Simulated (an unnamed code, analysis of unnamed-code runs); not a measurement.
**YPO4 (I4_1/amd), nudged elastic band: Li_i hop between interstitial places (q = +1)**

Aim: the barrier of one jump in YPO4 (I4_1/amd) at charge +1: Li_i hop between interstitial places. The model is a cell of 48 host atoms with 1 Li put in; Li is the atom that moves.

Method: plane-wave PAW DFT, PBEsol; nudged elastic band between two relaxed defect structures at fixed charge in a uniform background, in the unnamed code.

## 1. The structure

The cell holds 49 atoms: 8 Y, 8 P, 32 O and 1 Li. Cell: a = 9.138 Å, b = 9.138 Å, c = 9.746 Å, α = 57.8°, β = 57.8°, γ = 64.5°. It derives from YPO4 (space group I4_1/amd). Nearest the centre at fractional (0.875, 0.375, 0.848): Li49 at 0.79 Å, O17 at 1.77 Å, O35 at 1.77 Å, Y8 at 2.18 Å, O28 at 2.25 Å, O44 at 2.25 Å, O40 at 2.57 Å, O24 at 2.57 Å. The cell carries charge +1.

As a file:

```xyz
49
Lattice="0.0000 6.8917 6.0014 6.8917 0.0000 6.0014 6.8917 6.8917 0.0000" Properties=species:S:1:pos:R:3 pbc="T T T"
Y     0.0000    0.0000    0.0000
Y     3.4458    3.4458    3.0007
Y     6.8917    6.8917    6.0014
Y    10.3375   10.3375    9.0021
Y    10.3375    6.8917    4.5010
Y     6.8917    3.4458    7.5017
Y     3.4458    6.8917    4.5010
Y     6.8917   10.3375    7.5017
P     6.8917    3.4458    4.5010
P    10.3375    6.8917    7.5017
P     6.8917   10.3375    4.5010
P     3.4458    6.8917    7.5017
P     3.4458    3.4458    0.0000
P     6.8917    6.8917    3.0007
P     3.4458    3.4458    6.0014
P     6.8917    6.8917    9.0021
O     6.8917    5.6828    2.0330
O    10.3375    9.1286    5.0337
O     6.8917    5.6828    8.0343
O     3.4458    9.1286    5.0337
O    11.5464    6.8917    6.5340
O     1.2089    3.4458    3.5333
O     4.6547    6.8917    6.5340
O     8.1006   10.3375    9.5347
O     5.6828    3.4458    3.5333
O     9.1286    6.8917    6.5340
O    12.5744   10.3375    9.5347
O     2.2369    6.8917    6.5340
O    10.3375    4.6547    5.0337
O     6.8917    8.1006    2.0330
O     3.4458    4.6547    5.0337
O     6.8917    8.1006    8.0343
O     9.1286    3.4458    6.9691
O     5.6828    6.8917    3.9684
O     9.1286   10.3375    6.9691
O     5.6828    6.8917    9.9698
O     3.4458    1.2089    2.4680
O     6.8917    4.6547    5.4687
O    10.3375    8.1006    8.4694
O     6.8917   11.5464    5.4687
O     6.8917    2.2369    5.4687
O     3.4458    5.6828    2.4680
O     6.8917    9.1286    5.4687
O    10.3375   12.5744    8.4694
O     8.1006    6.8917    3.9684
O     4.6547    3.4458    6.9691
O     8.1006    6.8917    9.9698
O     4.6547   10.3375    6.9691
Li    8.2460   12.0604    6.7515
```

The cell's shortest repeat is 9.1 Å.

## 2. Relaxation of the start point, charge +1

A barrier is counted from a minimum, so both ends are relaxed first. Small random displacements break the symmetry of the ideal sites, so that the defect can distort if it gains by it. The charge of +1 is set by the electron count, and a uniform background keeps the cell neutral.

qp1.start/input.yaml

```yaml
crystal:
  lattice:
    - [0.0, 6.89167441, 6.00136777]
    - [6.89167441, 0.0, 6.00136777]
    - [6.89167441, 6.89167441, 0.0]
  atoms:
    - { symbol: "Y", position: [0.0, 0.0, 0.0] }
    - { symbol: "Y", position: [0.25, 0.25, 0.25] }
    - { symbol: "Y", position: [0.5, 0.5, 0.5] }
    - { symbol: "Y", position: [0.75, 0.75, 0.75] }
    - { symbol: "Y", position: [0.125, 0.625, 0.875] }
    - { symbol: "Y", position: [0.375, 0.875, 0.125] }
    - { symbol: "Y", position: [0.625, 0.125, 0.375] }
    - { symbol: "Y", position: [0.875, 0.375, 0.625] }
    - { symbol: P, position: [0.125, 0.625, 0.375] }
    - { symbol: P, position: [0.375, 0.875, 0.625] }
    - { symbol: P, position: [0.625, 0.125, 0.875] }
    - { symbol: P, position: [0.875, 0.375, 0.125] }
    - { symbol: P, position: [0.0, 0.0, 0.5] }
    - { symbol: P, position: [0.25, 0.25, 0.75] }
    - { symbol: P, position: [0.5, 0.5, 0.0] }
    - { symbol: P, position: [0.75, 0.75, 0.25] }
    - { symbol: O, position: [0.0816684, 0.25708383, 0.74291617] }
    - { symbol: O, position: [0.3316684, 0.50708383, 0.99291617] }
    - { symbol: O, position: [0.5816684, 0.75708383, 0.24291617] }
    - { symbol: O, position: [0.8316684, 0.00708383, 0.49291617] }
    - { symbol: O, position: [0.2066684, 0.88208383, 0.7933316] }
    - { symbol: O, position: [0.4566684, 0.13208383, 0.0433316] }
    - { symbol: O, position: [0.7066684, 0.38208383, 0.2933316] }
    - { symbol: O, position: [0.9566684, 0.63208383, 0.5433316] }
    - { symbol: O, position: [0.13208383, 0.4566684, 0.36791617] }
    - { symbol: O, position: [0.38208383, 0.7066684, 0.61791617] }
    - { symbol: O, position: [0.63208383, 0.9566684, 0.86791617] }
    - { symbol: O, position: [0.88208383, 0.2066684, 0.11791617] }
    - { symbol: O, position: [0.00708383, 0.8316684, 0.6683316] }
    - { symbol: O, position: [0.25708383, 0.0816684, 0.9183316] }
    - { symbol: O, position: [0.50708383, 0.3316684, 0.1683316] }
    - { symbol: O, position: [0.75708383, 0.5816684, 0.4183316] }
    - { symbol: O, position: [0.1683316, 0.99291617, 0.3316684] }
    - { symbol: O, position: [0.4183316, 0.24291617, 0.5816684] }
    - { symbol: O, position: [0.6683316, 0.49291617, 0.8316684] }
    - { symbol: O, position: [0.9183316, 0.74291617, 0.0816684] }
    - { symbol: O, position: [0.0433316, 0.36791617, 0.13208383] }
    - { symbol: O, position: [0.2933316, 0.61791617, 0.38208383] }
    - { symbol: O, position: [0.5433316, 0.86791617, 0.63208383] }
    - { symbol: O, position: [0.7933316, 0.11791617, 0.88208383] }
    - { symbol: O, position: [0.11791617, 0.7933316, 0.2066684] }
    - { symbol: O, position: [0.36791617, 0.0433316, 0.4566684] }
    - { symbol: O, position: [0.61791617, 0.2933316, 0.7066684] }
    - { symbol: O, position: [0.86791617, 0.5433316, 0.9566684] }
    - { symbol: O, position: [0.24291617, 0.4183316, 0.75708383] }
    - { symbol: O, position: [0.49291617, 0.6683316, 0.00708383] }
    - { symbol: O, position: [0.74291617, 0.9183316, 0.25708383] }
    - { symbol: O, position: [0.99291617, 0.1683316, 0.50708383] }
    - { symbol: Li, position: [0.839241, 0.285759, 0.910759] }
total_charge: 1
basis:
  ecutwfc: 420
  xc_grid: 2
hamiltonian:
  xc: pbesol
kpoints:
  mp_grid: { grid: [1, 1, 1] }
scf:
  occupations: { method: fixed }
  max_iter: 100
output:
  forces: true
relax:
  f_tol: 0.02
  max_steps: 70
  random_displacement: { amplitude: 0.03, seed: 3469 }
```

Launch:

```console
$ dft run input.yaml --threads 4 --pin off --max-ram 7536MiB --backend cpu --events-out ev --progress --plain --runs-dir out
```

Numbers of over 12 decimals in the logs are rounded to 6 here.

The log of the run:

```text
[... repeated set-up lines and file paths are left out, and long positions are rounded to six places ...]
The last accepted step is kept in <dir> (removed where the run ends without a failure and the disk answers)
Engine: dft, aarch64-unknown-linux-gnu
Pseudopotentials: kind: paw
Pseudopotential: Y, paw, valence charge 11, recommended cutoff 420 eV (normal), Y.paw
Pseudopotential: P, paw, valence charge 5, recommended cutoff 420 eV (normal), P.paw
Pseudopotential: O, paw, valence charge 6, recommended cutoff 420 eV (normal), O.paw
Pseudopotential: Li, paw, valence charge 3, recommended cutoff 420 eV (normal), Li.paw
Functional definition: PBEsol
  exchange = pbesol_x
  correlation = pbesol_c
Crystal: 49 atoms, lattice volume = 570.072 Å³
Basis set: ecut = 420 eV, 11153 PW (Γ), exchange–correlation on 128×128×144 points (8 copies of the dense FFT grid, shifted against one another)
Bands: 210, of which v1, the nominal top of the filled ones, is band 161 counted from 1 (160 counted from 0)
Symmetry: 1 space group operations
k-points: 1
Non-local potential: Y, projectors of the file, l = 0: 3, l = 1: 2, l = 2: 2, l = 3: 1
Non-local potential: P, projectors of the file, l = 0: 2, l = 1: 2, l = 2: 2
Non-local potential: O, projectors of the file, l = 0: 2, l = 1: 2, l = 2: 1
Non-local potential: Li, projectors of the file, l = 0: 3, l = 1: 2, l = 2: 1
PAW form: soft (Blöchl's): semilocal exchange-correlation on the pseudo side does not see the compensation charge
PAW frozen core: Y, regenerated for the run's functional, and the local potential with it (the file was generated under x = pbe(κ = 0.804, μ = 0.219515), c = pbe(β = 0.066725))
PAW frozen core: P, regenerated for the run's functional, and the local potential with it (the file was generated under x = pbe(κ = 0.804, μ = 0.219515), c = pbe(β = 0.066725))
PAW frozen core: O, regenerated for the run's functional, and the local potential with it (the file was generated under x = pbe(κ = 0.804, μ = 0.219515), c = pbe(β = 0.066725))
PAW one-centre angular grid: Y, 590 points (default); XC on 64 Gauss nodes
PAW one-centre angular grid: P, 110 points (default); XC on 64 Gauss nodes
PAW one-centre angular grid: O, 110 points (default); XC on 64 Gauss nodes
PAW one-centre angular grid: Li, 110 points (default); XC on 64 Gauss nodes
Initial density: superposition of atomic densities (neutral atoms scaled as one to the charged cell's electrons: chi_scale 0, normalization atom), corrected by the library's trained network
Initial wavefunctions: pseudopotential atomic-orbital guess
Functional: x = pbesol(κ = 0.804, μ = 0.123457), c = pbesol(β = 0.046)
SCF iter   1: F=—  HF=-54507.960542 eV  |F-HF|=—  |Δ(HF+E_count)|=         —  Δρ=9.91e-3  dr2=4.63e-1  ethr=1.77e-3  ⟨swp⟩=6.0  Hψ=895  notcnv=0  defer=47
preconditioner: auto → Resta (q_TF=auto, 2.481 Å⁻¹)  ε∞=3.6  [insulator: Δε(μ)=5.177 eV  Ē_g=16.683 eV  n_scr=152 (ndim 8)  ℏωp=27.1 eV  f_vac=0.033  ε∞_Penn≈3.6]
SCF iter   2: F=—  HF=-54507.833810 eV  |F-HF|=—  |Δ(HF+E_count)|=   1.27e-1  Δρ=1.98e-3  dr2=1.15e-2  ethr=1.44e-4  ⟨swp⟩=3.0  Hψ=318  notcnv=0  defer=47
SCF iter   3: F=—  HF=-54507.834195 eV  |F-HF|=—  |Δ(HF+E_count)|=   3.85e-4  Δρ=9.19e-4  dr2=3.33e-3  ethr=3.58e-6  ⟨swp⟩=3.0  Hψ=323  notcnv=0  defer=44
automatic band count: iteration 3 solves 207 bands in place of 210: the levels show a gap, and the empty bands left out lie too high to hold charge; the band table lists the bands solved (type scf.n_extra_bands for more)
SCF iter   4: F=—  HF=-54507.835997 eV  |F-HF|=—  |Δ(HF+E_count)|=   1.80e-3  Δρ=4.86e-4  dr2=1.03e-3  ethr=1.03e-6  ⟨swp⟩=3.0  Hψ=382  notcnv=0  defer=44
SCF iter   5: F=—  HF=-54507.835959 eV  |F-HF|=—  |Δ(HF+E_count)|=   3.78e-5  Δρ=1.07e-4  dr2=7.31e-5  ethr=3.19e-7  ⟨swp⟩=2.0  Hψ=287  notcnv=0  defer=44
SCF iter   6: F=-54507.835964 eV  HF=-54507.835962 eV  |F-HF|=1.62e-6  |Δ(HF+E_count)|=   2.82e-6  Δρ=2.35e-5  dr2=4.97e-6  ethr=3.11e-9  ⟨swp⟩=5.0  Hψ=693  notcnv=0
SCF 1 converged in 6 iterations: F = -54507.835964 eV  dr2 = 4.97e-6
  greatest PAW one-centre occupation: 1.000 electrons in one spin orbital (limit 2), on the Li atom at site 48 (counted from 0), in its partial waves of l = 0
relax step   1: F+E_penalty+E_count = -54507.83596359 eV  Δ(F+E_penalty+E_count) = +0.000e0 eV  max|allowed force component| = 3.170e0 eV/Å  Δτ_max = 0.0000 Å  (6 SCF iters, dr2 threshold 1.00e-5 eV, accepted)
[... the SCF cycles and remarks between the steps are left out from here to the last step ...]
relax step   2: F+E_penalty+E_count = -54509.27601989 eV  Δ(F+E_penalty+E_count) = -1.440e0 eV  max|allowed force component| = 1.695e0 eV/Å  Δτ_max = 0.1818 Å  (6 SCF iters, dr2 threshold 1.00e-4 eV, accepted)
relax step   3: F+E_penalty+E_count = -54509.57254775 eV  Δ(F+E_penalty+E_count) = -2.965e-1 eV  max|allowed force component| = 8.011e-1 eV/Å  Δτ_max = 0.1097 Å  (5 SCF iters, dr2 threshold 1.00e-4 eV, accepted)
relax step   4: F+E_penalty+E_count = -54509.71816669 eV  Δ(F+E_penalty+E_count) = -1.456e-1 eV  max|allowed force component| = 3.984e-1 eV/Å  Δτ_max = 0.2000 Å  (5 SCF iters, dr2 threshold 1.00e-4 eV, accepted)
relax step   5: F+E_penalty+E_count = -54509.76606413 eV  Δ(F+E_penalty+E_count) = -4.790e-2 eV  max|allowed force component| = 2.227e-1 eV/Å  Δτ_max = 0.2000 Å  (5 SCF iters, dr2 threshold 3.54e-5 eV, accepted)
relax step   6: F+E_penalty+E_count = -54509.77967613 eV  Δ(F+E_penalty+E_count) = -1.361e-2 eV  max|allowed force component| = 1.446e-1 eV/Å  Δτ_max = 0.0652 Å  (5 SCF iters, dr2 threshold 1.23e-5 eV, accepted)
relax step   7: F+E_penalty+E_count = -54509.80560082 eV  Δ(F+E_penalty+E_count) = -2.592e-2 eV  max|allowed force component| = 9.314e-2 eV/Å  Δτ_max = 0.2000 Å  (6 SCF iters, dr2 threshold 6.53e-6 eV, accepted)
relax step   8: F+E_penalty+E_count = -54509.82038109 eV  Δ(F+E_penalty+E_count) = -1.478e-2 eV  max|allowed force component| = 1.569e-1 eV/Å  Δτ_max = 0.1998 Å  (7 SCF iters, dr2 threshold 3.60e-6 eV, accepted)
relax step   9: F+E_penalty+E_count = -54509.82753710 eV  Δ(F+E_penalty+E_count) = -7.156e-3 eV  max|allowed force component| = 3.562e-2 eV/Å  Δτ_max = 0.0466 Å  (5 SCF iters, dr2 threshold 1.02e-5 eV, accepted)
SCF iter   1: F=—  HF=-54509.826708 eV  |F-HF|=—  |Δ(HF+E_count)|=         —  Δρ=5.39e-4  dr2=9.24e-4  ethr=2.93e-6  ⟨swp⟩=3.0  Hψ=390  notcnv=0  defer=44
automatic band count: iteration 1 solves 207 bands in place of 210: the levels show a gap, and the empty bands left out lie too high to hold charge; the band table lists the bands solved (type scf.n_extra_bands for more)
SCF iter   2: F=—  HF=-54509.826615 eV  |F-HF|=—  |Δ(HF+E_count)|=   9.25e-5  Δρ=2.93e-4  dr2=2.75e-4  ethr=2.87e-7  ⟨swp⟩=2.0  Hψ=261  notcnv=0  defer=44
SCF iter   3: F=—  HF=-54509.826597 eV  |F-HF|=—  |Δ(HF+E_count)|=   1.85e-5  Δρ=1.23e-4  dr2=6.87e-5  ethr=8.53e-8  ⟨swp⟩=2.0  Hψ=328  notcnv=0  defer=43
SCF iter   4: F=—  HF=-54509.827848 eV  |F-HF|=—  |Δ(HF+E_count)|=   1.25e-3  Δρ=2.22e-5  dr2=2.06e-6  ethr=2.13e-8  ⟨swp⟩=2.0  Hψ=293  notcnv=0  defer=41
SCF iter   5: F=—  HF=-54509.827849 eV  |F-HF|=—  |Δ(HF+E_count)|=   9.53e-7  Δρ=6.39e-6  dr2=1.77e-7  ethr=6.39e-10  ⟨swp⟩=2.0  Hψ=368  notcnv=0  defer=41
SCF iter   6: F=-54509.827849 eV  HF=-54509.827849 eV  |F-HF|=1.36e-8  |Δ(HF+E_count)|=   6.50e-8  Δρ=3.11e-6  dr2=4.08e-8  ethr=3.11e-11  ⟨swp⟩=5.0  Hψ=630  notcnv=0
SCF 10 converged in 6 iterations: F = -54509.827849 eV  dr2 = 4.08e-8
relax step  10: F+E_penalty+E_count = -54509.82784911 eV  Δ(F+E_penalty+E_count) = -3.120e-4 eV  max|allowed force component| = 3.001e-3 eV/Å  Δτ_max = 0.0161 Å  (6 SCF iters, accepted)
SCF converged after 6 iterations
Free energy (F): -54509.827849 eV
Harris-Foulkes:  -54509.827849 eV  (|F-HF|=1.36e-8)
Internal energy: -54509.827849 eV  (E = F + TS)
E sigma→0 (E₀):  -54509.827849 eV
Fermi energy:    6.775656 eV
--- Per-component energies (eV) ---
  E_band       = -1222.165455
  E_kinetic    = 8761.184131
  E_local      = -16896.130433  (includes V_loc(G=0)·N_el)
  E_nonlocal   = 2164.914439
  E_hartree    = 5769.325036
  E_xc         = -4238.371243
  E_vxc        = -5121.756430  (∫ρ·V_xc dr)
  E_paw        = -31528.677451  (= ΣΔE_a)
  E_vpaw       = -1669.110999  (= ΣTr[D̂ρ^β])
  E_aug_tail   = 0.080397  (compensation charges beyond the density's cutoff)
  E_ewald      = -18544.840888
  E_core_change = 2.688164  (= ΣΔE_core)
  E_smearing   = -0.000000  (= −TS)
  E_closure    = 0.000000  (closes the sum)
  E_deformation_potential = 16.709382  (in the stress; not in F)
  Σ components = -54509.827849   (vs F -54509.827849, Δ=0.00e0)
--- Forces (eV/Å), atoms counted from 1 ---
  atom   1  Y      0.00099801     0.00061758    -0.00116017
  atom   2  Y     -0.00127355    -0.00087061    -0.00096572
  [... 5 atoms left out ...]
  atom   8  Y     -0.00004295    -0.00100650    -0.00124226
  [... 3 atoms left out ...]
  atom  12  P      0.00033450    -0.00114981    -0.00000374
  [... 1 atom left out ...]
  atom  14  P     -0.00072512     0.00102859     0.00029317
  [... 2 atoms left out ...]
  atom  17  O      0.00051670     0.00095431    -0.00026964
  [... 6 atoms left out ...]
  atom  24  O      0.00015821     0.00008354    -0.00096735
  [... 3 atoms left out ...]
  atom  28  O     -0.00109779     0.00084998    -0.00123992
  [... 6 atoms left out ...]
  atom  35  O      0.00001331     0.00070414    -0.00078634
  [... 4 atoms left out ...]
  atom  40  O      0.00055487     0.00081474     0.00084780
  [... 3 atoms left out ...]
  atom  44  O      0.00078898    -0.00016695     0.00223968
  [... 4 atoms left out ...]
  atom  49  Li     0.00200510     0.00165148     0.00108342
  max |Σ_I F_I| component: 7.02e-5 eV/Å
--- Relaxed structure (10 steps of the walk, 10 accepted, 0 SCFs on fresh bases) ---
  F+E_penalty+E_count = -54509.82784911 eV   max|allowed force component| = 3.001e-3 eV/Å
  atoms:
    - { symbol: Y, position: [0.002631, -0.011694, 0.003304] }
    - { symbol: Y, position: [0.254505, 0.246406, 0.249557] }
    [... 5 atoms left out ...]
    - { symbol: Y, position: [0.874073, 0.373943, 0.609071] }
    [... 3 atoms left out ...]
    - { symbol: P, position: [0.874047, 0.373852, 0.137034] }
    [... 1 atom left out ...]
    - { symbol: P, position: [0.247621, 0.247744, 0.752418] }
    [... 2 atoms left out ...]
    - { symbol: O, position: [0.072039, 0.259556, 0.750748] }
    [... 6 atoms left out ...]
    - { symbol: O, position: [0.954935, 0.624885, 0.548140] }
    [... 3 atoms left out ...]
    - { symbol: O, position: [0.882651, 0.210523, 0.117523] }
    [... 6 atoms left out ...]
    - { symbol: O, position: [0.675789, 0.488444, 0.834267] }
    [... 4 atoms left out ...]
    - { symbol: O, position: [0.793091, 0.123094, 0.880085] }
    [... 3 atoms left out ...]
    - { symbol: O, position: [0.865474, 0.537010, 0.962702] }
    [... 4 atoms left out ...]
    - { symbol: Li, position: [0.873592, 0.373583, 0.893651] }
```

The job ended after 27 s (4 threads of Arm Neoverse V1, shared host; peak memory 0.72 GiB).

Relaxation path:

| step | energy less that of the first step (eV) | largest force component (eV/Å) |
| --- | --- | --- |
| 1 | 0.0000 | 3.1697 |
| 2 | -1.4401 | 1.6954 |
| 3 | -1.7366 | 0.8011 |
| 4 | -1.8822 | 0.3984 |
| 5 | -1.9301 | 0.2227 |
| 6 | -1.9437 | 0.1446 |
| 7 | -1.9696 | 0.0931 |
| 8 | -1.9844 | 0.1569 |
| 9 | -1.9916 | 0.0356 |
| 10 | -1.9919 | 0.0030 |

The atoms that moved most (Å, from the sites as typed, ahead of the random displacement, the mean shift of all atoms taken out):

```
atom      dx      dy      dz  length
Li49   0.481   0.119   0.730   0.883
  Y8  -0.123  -0.116  -0.015   0.170
 P12   0.069   0.077  -0.016   0.104
  Y1  -0.064   0.041  -0.057   0.095
 O17   0.065  -0.012  -0.046   0.080
 O23   0.031   0.062  -0.034   0.077
 O35  -0.019   0.070   0.015   0.074
  Y4   0.033  -0.056   0.027   0.070
```

Neighbours of Li49 at the end:

```
atom  distance (Å)
 O35         1.880
 O17         1.881
 O28         1.899
 O44         1.901
 P12         2.376
  Y8         2.770
 O40         2.771
 O24         2.779
```

Numbers from this step:

- free energy: -54509.8278 eV
- largest move from the ideal geometry of this structure, a common shift of the far atoms taken out: 0.9034 Å

The relaxation gained 1.992 eV and ended with a largest force component of 0.0030 eV/Å.

(Part 1 of 4 ends here.)

[Logs are printed without paths, hosts, clocks, repeated set-up lines and the standing remarks that a program may print on its own settings, such as how far it seeks lower states.]

[Hosts, paths, dates, database ids (printed as entryN), source tags and the programs' standing remarks are cut or masked in the printed files.]
